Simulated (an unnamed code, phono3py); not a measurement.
# CeO2 (Fm-3m): thermal conductivity with phono3py

The second- and third-order constants of CeO2 come from an earlier supercell run; what does phono3py make of them?

Measurements to reproduce:
- thermal conductivity 10.8 W/m/K near room temperature (given in “Predicting the lattice thermal conductivity of solids by solving the Boltzmann transport equation: AFLOW - AAPL an automated, accurate and efficient framework”, 2017, arXiv:1611.05481)

Method: DFT PBEsol, scalar-relativistic, plane waves, PAW; PAW set soft_1, in the first sound run; inputs show where later runs differ, in the unnamed code and phono3py 4.10.0.

Most raw output is cut from this account.

## (1) The structure

Symmetry: Fm-3m, No. 225, cubic system. Conventional cell: a = 5.399 Å, b = 5.399 Å, c = 5.399 Å, α = 90.00°, β = 90.00°, γ = 90.00°. Nearest to Ce lie 8 O at 2.34 Å. Nearest to O lie 4 Ce at 2.34 Å. Farther neighbours and most contacts between anions are not listed.

## (2) Where the constants come from

Input file input.yaml:

```yaml
crystal:
  lattice:
    - [0.0, 2.6992869242, 2.6992869242]
    - [2.6992869242, 0.0, 2.6992869242]
    - [2.6992869242, 2.6992869242, 0.0]
  atoms:
    - { symbol: Ce, position: [0.0, 0.0, 0.0] }
    - { symbol: O, position: [0.25, 0.25, 0.25] }
    - { symbol: O, position: [0.75, 0.75, 0.75] }
kpoints:
  mp_grid: { grid: [12, 12, 12] }
hamiltonian:
  xc: pbesol
  pseudopotentials: { kind: paw, paw: { folder: soft_1 }, xc_functional: pbe }
scf:
  occupations: { method: fixed }
  lower_state_search: "off"
output:
  eigenvalues: true
phonons:
  method: fd
  dielectric: true
  qmesh: [6, 6, 6]
  temperatures: { t_max: 1000, t_step: 50 }
  qpath:
    path:
      - [[0.0, 0.0, 0.0], [0.5, 0.0, 0.5], [0.5, 0.25, 0.75], [0.375, 0.375, 0.75], [0.0, 0.0, 0.0], [0.5, 0.5, 0.5], [0.625, 0.25, 0.625], [0.5, 0.25, 0.75], [0.5, 0.5, 0.5], [0.375, 0.375, 0.75]]
      - [[0.625, 0.25, 0.625], [0.5, 0.0, 0.5]]
    npoints: 10
  third_order: { supercell: [3, 3, 3], pair_cutoff: 4.825 }
  lattice_thermal_conductivity:
    qmesh: [19, 19, 19]
    temperatures: [100.0, 150.0, 200.0, 300.0, 400.0, 500.0, 600.0, 800.0]
    isotope_mass_variance:
      - { species: Ce, variance: 2.25e-05 }
      - { species: O, variance: 3.359e-05 }
    solution: relaxation_time
```

Started as:

```console
$ dft run input.yaml --threads 18 --pin off --max-ram 92160MiB --backend cuda --events-out ev --progress --plain --runs-dir out --max-vram 78GiB
```

Run time: 18 min. Hardware: 1 × NVIDIA GB200 with 18 threads of Arm Neoverse V2, shared host; peak memory 6.4 GiB.

This step gave:

```yaml
highest_frequency: 571 cm⁻¹
kappa_at_300_k_relaxation_time: 13.28 W/m/K
dipole_term: run
third_order_blocks: 2787
```

## (3) Relaxation-time solution

The base run: each mode relaxes on its own with natural isotopes, and rates are split into normal and umklapp parts.

This step: DFT PBEsol, scalar-relativistic, plane waves, PAW; PAW set soft_1; phono3py on the unnamed code's force constants (phono3py 4.10.0).

Input file phono3py.yaml:

```yaml
phono3py:
  version: "4.10.0"
  frequency_unit_conversion_factor: 15.633302
  symmetry_tolerance: 1.00000e-05

physical_unit:
  atomic_mass: "AMU"
  length: "angstrom"

space_group:
  type: "Fm-3m"
  number: 225
  Hall_symbol: "-F 4 2 3"

primitive_matrix:
- [  1.000000000000000,  0.000000000000000,  0.000000000000000 ]
- [  0.000000000000000,  1.000000000000000,  0.000000000000000 ]
- [  0.000000000000000,  0.000000000000000,  1.000000000000000 ]

supercell_matrix:
- [   3,   0,   0 ]
- [   0,   3,   0 ]
- [   0,   0,   3 ]

# [primitive_cell block left out]
unit_cell:
  lattice:
  - [     0.000000000000000,     2.699286924200000,     2.699286924200000 ] # a
  - [     2.699286924200000,     0.000000000000000,     2.699286924200000 ] # b
  - [     2.699286924200000,     2.699286924200000,     0.000000000000000 ] # c
  points:
  - symbol: Ce # 1
    coordinates: [  0.000000000000000,  0.000000000000000,  0.000000000000000 ]
    mass: 140.116000
    reduced_to: 1
  - symbol: O # 2
    coordinates: [  0.250000000000000,  0.250000000000000,  0.250000000000000 ]
    mass: 15.999000
    reduced_to: 2
  - symbol: O # 3
    coordinates: [  0.750000000000000,  0.750000000000000,  0.750000000000000 ]
    mass: 15.999000
    reduced_to: 3

# [supercell block left out]
phonon_supercell_matrix:
- [   6,   0,   0 ]
- [   0,   6,   0 ]
- [   0,   0,   6 ]

# [phonon_primitive_cell block left out]
# [phonon_supercell block left out]
nac:
  born_effective_charge:
  - # 1 (Ce)
    - [  5.766628302692746,  0.000000000000000,  0.000000000000000 ]
    - [  0.000000000000000,  5.766628302692746,  0.000000000000000 ]
    - [  0.000000000000000,  0.000000000000000,  5.766628302692746 ]
  - # 2 (O)
    - [ -2.883314151346373,  0.000000000000000,  0.000000000000000 ]
    - [  0.000000000000000, -2.883314151346373,  0.000000000000000 ]
    - [  0.000000000000000,  0.000000000000000, -2.883314151346373 ]
  - # 3 (O)
    - [ -2.883314151346373,  0.000000000000000,  0.000000000000000 ]
    - [  0.000000000000000, -2.883314151346373,  0.000000000000000 ]
    - [  0.000000000000000,  0.000000000000000, -2.883314151346373 ]
  dielectric_constant:
    - [  7.840627509700767,  0.000000000000000,  0.000000000000000 ]
    - [  0.000000000000000,  7.840627509700767,  0.000000000000000 ]
    - [  0.000000000000000,  0.000000000000000,  7.840627509700767 ]
  unit_conversion_factor: 14.399645
```

Started as:

```console
$ phono3py phono3py.yaml --mesh 19 19 19 --br --isotope --nu --ts 100 150 200 300 400 500 600 800
```

Elapsed: 2.1 min, on 8 threads of Intel Xeon Platinum 8375C at 2.90GHz (Ice Lake), shared host; peak memory 0.17 GiB; 13 min of CPU time.

This step gave:

```yaml
kappa_at_300_k: 12.74 W/m/K
kappa_xx_yy_zz_at_300_k: 12.74, 12.74, 12.74 W/m/K
normal_share_of_three_phonon_scattering_at_300_k: 0.473
```

W/m/K. Kappa, by row:

```csv
T (K),xx,yy,zz,yz,xz,xy
100,47.8,47.8,47.8,0,0,0
150,27.46,27.46,27.46,0,0,0
200,19.67,19.67,19.67,0,0,0
300,12.74,12.74,12.74,0,0,0
400,9.471,9.471,9.471,0,0,0
500,7.549,7.549,7.549,0,0,0
600,6.278,6.278,6.278,0,0,0
800,4.7,4.7,4.7,0,0,0
```

Lattice thermal conductivity, xx against temperature:

```csv
temperature (K),"lattice thermal conductivity, xx (W/m/K)"
100,47.8
150,27.5
200,19.7
300,12.7
400,9.47
500,7.55
600,6.28
800,4.7
```

Table of mean scattering rate at 300 K by frequency:

```csv
frequency (THz),normal (1/ps),umklapp (1/ps)
0.36,0.0103,0.00116
1.07,0.0335,0.00855
1.78,0.0783,0.0284
2.50,0.124,0.0637
3.21,0.121,0.109
3.93,0.129,0.174
4.64,0.206,0.224
5.35,0.314,0.305
6.07,0.418,0.464
6.78,0.471,0.708
7.50,0.546,0.691
8.21,0.52,0.526
8.92,0.596,0.69
9.64,0.717,0.941
10.35,0.666,0.82
11.07,0.665,0.719
11.78,0.791,0.854
12.49,0.722,0.85
13.21,0.683,0.955
13.92,0.546,1.13
14.64,-,-
15.35,2.08,2.66
16.06,1.98,2.3
16.78,1.72,3.19
```

The base value at 300 K is 12.7 W/(m K).

The lattice thermal conductivity, xx is 12.7 W/m/K at 300 K, going as T^-1.0 above 200 K.

## (4) Two programs, one set of constants

This step: DFT PBEsol, scalar-relativistic, plane waves, PAW; PAW set soft_1 (unnamed code).

The unnamed code's figure includes its coherence part. Comparison, by row:

```csv
T (K),unnamed-code RTA (W/m/K),phono3py RTA (W/m/K),difference (%)
100,48.66,47.8,-1.77
150,28.02,27.46,-2
200,20.2,19.67,-2.62
300,13.28,12.74,-4.07
400,10.02,9.471,-5.48
500,8.102,7.549,-6.83
600,6.833,6.278,-8.12
800,5.252,4.7,-10.51
```

## (5) Without isotopes, third order supercell 3×3×3, supercell 6×6×6

Leaving out the isotope term shows how much the natural mass disorder scatters.

This step: DFT PBEsol, scalar-relativistic, plane waves, PAW; PAW set soft_1; phono3py on the unnamed code's force constants (phono3py 4.10.0).

phono3py.yaml is that of step 3.

Started as:

```console
$ phono3py phono3py.yaml --mesh 19 19 19 --br --ts 100 150 200 300 400 500 600 800
```

Wall time 1.9 min (8 threads); peak memory 0.17 GiB; 11 min of CPU time.

This step gave:

| Property | Result |
| --- | --- |
| κ at 300 K | 12.77 W/m/K |
| κ xx, yy, zz at 300 K | 12.77, 12.77, 12.77 W/m/K |

W/m/K. Kappa, by row:

```csv
T (K),xx,yy,zz,yz,xz,xy
100,48.22,48.22,48.22,0,0,0
150,27.58,27.58,27.58,0,0,0
200,19.73,19.73,19.73,0,0,0
300,12.77,12.77,12.77,0,0,0
400,9.486,9.486,9.486,0,0,0
500,7.558,7.558,7.558,0,0,0
600,6.285,6.285,6.285,0,0,0
800,4.704,4.704,4.704,0,0,0
```

κ at 300 K goes from 12.7 in the base run to 12.8 W/(m K).

## (6) Another q-mesh, third order supercell 3×3×3, supercell 6×6×6

The q-mesh of the transport sums changes, with the same scattering terms.

phono3py.yaml is that of step 5.

Started as:

```console
$ phono3py phono3py.yaml --mesh 5 5 5 --br --isotope --ts 100 300 600
```

Wall time 4.9 s (8 threads); peak memory 0.17 GiB.

This step gave:

```yaml
kappa_at_300_k: 8.531 W/m/K
kappa_xx_yy_zz_at_300_k: 8.531, 8.531, 8.531 W/m/K
```

W/m/K. Kappa, by row:

```csv
T (K),xx,yy,zz,yz,xz,xy
100,29.07,29.07,29.07,0,0,0
300,8.531,8.531,8.531,0,0,0
600,4.224,4.224,4.224,0,0,0
```

This mesh is too coarse for the transport sums: κ at 300 K comes out at 8.53 against 12.7 W/(m K) in the base run.

## (7) Another q-mesh, third order supercell 3×3×3, supercell 6×6×6 (run 2)

phono3py.yaml is that of step 6.

Started as:

```console
$ phono3py phono3py.yaml --mesh 7 7 7 --br --isotope --ts 100 300 600
```

Wall time 5.5 s (8 threads); peak memory 0.17 GiB.

W/m/K. Kappa, by row:

```csv
T (K),xx,yy,zz,yz,xz,xy
100,40,40,40,0,0,0
300,11.01,11.01,11.01,0,0,0
600,5.437,5.437,5.437,0,0,0
```

κ at 300 K goes from 12.7 in the base run to 11.0 W/(m K).

## (8) Another q-mesh, third order supercell 3×3×3, supercell 6×6×6 (run 3)

phono3py.yaml is that of step 7.

Started as:

```console
$ phono3py phono3py.yaml --mesh 11 11 11 --br --isotope --ts 100 300 600
```

The job ended after 11 s (8 threads; peak memory 0.17 GiB).

κ at 300 K goes from 12.7 in the base run to 12.0 W/(m K).

## (9) Another q-mesh, third order supercell 3×3×3, supercell 6×6×6 (run 4)

phono3py.yaml is that of step 8.

Started as:

```console
$ phono3py phono3py.yaml --mesh 13 13 13 --br --isotope --ts 100 300 600
```

Run time: 18 s. Hardware: 8 threads; peak memory 0.17 GiB; 87 s of CPU time.

κ at 300 K goes from 12.7 in the base run to 12.2 W/(m K).

## (10) Another q-mesh, third order supercell 3×3×3, supercell 6×6×6 (run 5)

phono3py.yaml is that of step 9.

Started as:

```console
$ phono3py phono3py.yaml --mesh 23 23 23 --br --isotope --ts 100 300 600
```

Run time: 5.1 min. Hardware: 8 threads; peak memory 0.19 GiB.

W/m/K. Kappa, by row:

```csv
T (K),xx,yy,zz,yz,xz,xy
100,48.9,48.9,48.9,0,0,0
300,12.99,12.99,12.99,0,0,0
600,6.402,6.402,6.402,0,0,0
```

κ at 300 K goes from 12.7 in the base run to 13.0 W/(m K).

## (11) Mesh convergence

This step: DFT PBEsol, scalar-relativistic, plane waves, PAW; PAW set soft_1 (phono3py 4.10.0).

Series, by row:

```csv
mesh points along each axis,kappa at 100 K (W/m/K),kappa at 300 K (W/m/K),kappa at 600 K (W/m/K),seconds
5,29.07,8.531,4.224,4.89
7,40,11.01,5.437,5.52
11,44.25,11.99,5.915,10.61
13,45.13,12.2,6.019,18.31
19,47.8,12.74,6.278,117.4
23,48.9,12.99,6.402,308.1
```

## (12) Boundary scattering, third order supercell 3×3×3, supercell 6×6×6

A boundary term v/L is added to each rate, a simple model of grains or a thin sample.

This step: DFT PBEsol, scalar-relativistic, plane waves, PAW; PAW set soft_1; phono3py on the unnamed code's force constants (phono3py 4.10.0).

phono3py.yaml is that of step 10.

Started as:

```console
$ phono3py phono3py.yaml --mesh 19 19 19 --br --isotope --boundary-mfp 0.01 --ts 100 150 200 300 400 500 600 800
```

Elapsed: 1.7 min, on 8 threads; peak memory 0.17 GiB; 11 min of CPU time.

This step gave:

```
κ at 300 K            : 5.869 W/m/K
κ xx, yy, zz at 300 K : 5.869, 5.869, 5.869 W/m/K
```

W/m/K. Kappa, by row:

```csv
T (K),xx,yy,zz,yz,xz,xy
100,5.983,5.983,5.983,0,0,0
150,7.016,7.016,7.016,0,0,0
200,6.856,6.856,6.856,0,0,0
300,5.869,5.869,5.869,0,0,0
400,4.983,4.983,4.983,0,0,0
500,4.308,4.308,4.308,0,0,0
600,3.791,3.791,3.791,0,0,0
800,3.063,3.063,3.063,0,0,0
```

κ at 300 K goes from 12.7 in the base run to 5.87 W/(m K).

## (13) Boundary scattering, third order supercell 3×3×3, supercell 6×6×6 (run 2)

phono3py.yaml is that of step 12.

Started as:

```console
$ phono3py phono3py.yaml --mesh 19 19 19 --br --isotope --boundary-mfp 0.3 --ts 100 150 200 300 400 500 600 800
```

The job ended after 1.7 min (8 threads; peak memory 0.17 GiB).

Numbers from this step:

* κ at 300 K: 11.41 W/m/K
* κ xx, yy, zz at 300 K: 11.41, 11.41, 11.41 W/m/K

κ at 300 K goes from 12.7 in the base run to 11.4 W/(m K).

## (14) Direct solution of the linearised equation, third order supercell 3×3×3, supercell 6×6×6

Solving the linearised equation directly keeps the heat that normal processes pass on between modes; it is dearer, so the mesh may be smaller.

phono3py.yaml is that of step 13.

Started as:

```console
$ phono3py phono3py.yaml --mesh 15 15 15 --lbte --isotope --ts 100 300 600
```

Wall time 2.9 min (8 threads); peak memory 0.45 GiB.

This step gave:

| Property | Result |
| --- | --- |
| κ at 300 K | 12.38 W/m/K |
| κ xx, yy, zz at 300 K | 12.38, 12.38, 12.38 W/m/K |

W/m/K. Kappa, by row:

```csv
T (K),xx,yy,zz,yz,xz,xy,RTA mean
100,46.35,46.35,46.35,0,0,0,46.37
300,12.38,12.38,12.38,0,0,0,12.41
600,6.115,6.115,6.115,0,0,0,6.119
```

On this mesh the direct solution gives 12.4 W/(m K) at 300 K; the base run used another mesh, so the two can't be set side by side.

Between step 3 and this run (q-mesh of the transport sums 15×15×15 and solver LBTE) the value for the κ at 300 K moves from 12.7 W/m/K to 12.4 W/m/K (-3 %).

## (15) Adding coherences, third order supercell 3×3×3, supercell 6×6×6

Close branches can carry heat by tunnelling between them, which the particle picture leaves out.

phono3py.yaml is that of step 14.

Started as:

```console
$ phono3py phono3py.yaml --mesh 19 19 19 --br --isotope --tt smm19 --ts 100 150 200 300 400 500 600 800
```

Wall time 1.8 min (8 threads); peak memory 0.18 GiB.

Numbers from this step:

```
κ at 300 K            : 13.22 W/m/K
κ xx, yy, zz at 300 K : 13.22, 13.22, 13.22 W/m/K
```

W/m/K. Kappa, by row:

```csv
T (K),xx,yy,zz,yz,xz,xy,intra mean,inter mean
100,48.27,48.27,48.27,0,0,0,47.8,0.4777
150,27.85,27.85,27.85,0,0,0,27.46,0.3943
200,20.09,20.09,20.09,0,0,0,19.67,0.4263
300,13.22,13.22,13.22,0,0,0,12.74,0.4814
400,9.98,9.98,9.98,0,0,0,9.471,0.5086
500,8.071,8.071,8.071,0,0,0,7.549,0.5226
600,6.809,6.809,6.809,0,0,0,6.278,0.5304
800,5.239,5.239,5.239,0,0,0,4.7,0.5384
```

κ at 300 K goes from 12.7 in the base run to 13.2 W/(m K).

## (16) Gaussian smearing, third order supercell 3×3×3, supercell 6×6×6

A Gaussian replaces the tetrahedron method for energy conservation; its width must match the mesh.

phono3py.yaml is that of step 15.

Started as:

```console
$ phono3py phono3py.yaml --mesh 19 19 19 --br --isotope --sigma 0.01 --ts 100 300 600
```

Wall time 70 s (8 threads); peak memory 0.17 GiB; 8.6 min of CPU time.

This step gave:

```
κ at 300 K            : 13.17 W/m/K
κ xx, yy, zz at 300 K : 13.17, 13.17, 13.17 W/m/K
```

W/m/K. Kappa, by row:

```csv
T (K),xx,yy,zz,yz,xz,xy
100,49.23,49.23,49.23,0,0,0
300,13.17,13.17,13.17,0,0,0
600,6.493,6.493,6.493,0,0,0
```

With a width of 0.01 THz κ at 300 K is 13.2 W/(m K), +3.4 % from the tetrahedron value.

Between step 3 and this run (delta function Gaussian and sigma 0.01 THz) the value for the κ at 300 K moves from 12.7 W/m/K to 13.2 W/m/K (+3 %).

## (17) Gaussian smearing, third order supercell 3×3×3, supercell 6×6×6 (run 2)

phono3py.yaml is that of step 16.

Started as:

```console
$ phono3py phono3py.yaml --mesh 19 19 19 --br --isotope --sigma 0.03 --ts 100 300 600
```

The job ended after 71 s (8 threads; peak memory 0.17 GiB).

Numbers from this step:

| Item | Value |
| --- | --- |
| κ at 300 K | 13.09 W/m/K |
| κ xx, yy, zz at 300 K | 13.09, 13.09, 13.09 W/m/K |

W/m/K. Kappa, by row:

```csv
T (K),xx,yy,zz,yz,xz,xy
100,49.19,49.19,49.19,0,0,0
300,13.09,13.09,13.09,0,0,0
600,6.448,6.448,6.448,0,0,0
```

With a width of 0.03 THz κ at 300 K is 13.1 W/(m K), +2.7 % from the tetrahedron value.

## (18) Two-phonon phase space, third order supercell 3×3×3, supercell 6×6×6

The two-phonon density of states counts the channels open to a mode, without matrix elements.

phono3py.yaml is that of step 17.

Started as:

```console
$ phono3py phono3py.yaml --mesh 23 23 23 --jdos --gp 0 --num-freq-points 80
```

The job ended after 4.8 s (8 threads; peak memory 0.2 GiB; 6.8 s of CPU time).

Table of joint density of states at Gamma by frequency; read off at these points:

```csv
frequency (THz),absorption class (1/THz),decay class (1/THz)
0.0,0,0
0.9,7.39,0.00414
1.7,6.39,0.0283
2.2,8.35,0.0438
3.0,9.29,0.0903
3.5,7.49,0.123
4.8,7.33,0.265
6.5,6.62,0.767
8.3,3.89,1.25
9.6,5.13,2.89
10.0,3.46,2.26
11.3,1.65,3.62
12.6,3.47,3.86
13.1,1.71,4.05
14.8,0.0718,4.94
16.6,0,5.14
17.9,0,3.60
19.6,0,4.32
21.4,0,6.07
23.1,0,2.85
24.4,0,2.99
26.1,0,3.02
27.9,0,1.04
29.6,0,1.36
30.9,0,0.101
32.7,0,0.362
34.4,0,0
```

The most distinct maxima of the joint density of states at Gamma (absorption class) lie at 3.0, 9.6 and 12.6 THz, the highest at 3.05 THz.

## (19) Without the dipole term, third order supercell 3×3×3, supercell 6×6×6

Dropping the dipole term tests how much its part of the interpolation matters for κ.

phono3py.yaml is that of step 18.

Started as:

```console
$ phono3py phono3py.yaml --mesh 19 19 19 --br --isotope --nonac --ts 100 300 600
```

It took 76 s on 8 threads; peak memory 0.18 GiB.

Numbers from this step:

```
κ at 300 K            : 12.99 W/m/K
κ xx, yy, zz at 300 K : 12.99, 12.99, 12.99 W/m/K
```

(Part 1 of 2 ends here.)

[Logs are printed without paths, hosts, clocks, repeated set-up lines and the standing remarks that a program may print on its own settings, such as how far it seeks lower states.]

[Hosts, paths, dates, database ids (printed as entryN), source tags and the programs' standing remarks are cut or masked in the printed files.]

[A step with changed settings may run another functional than the one named; its input shows which.]
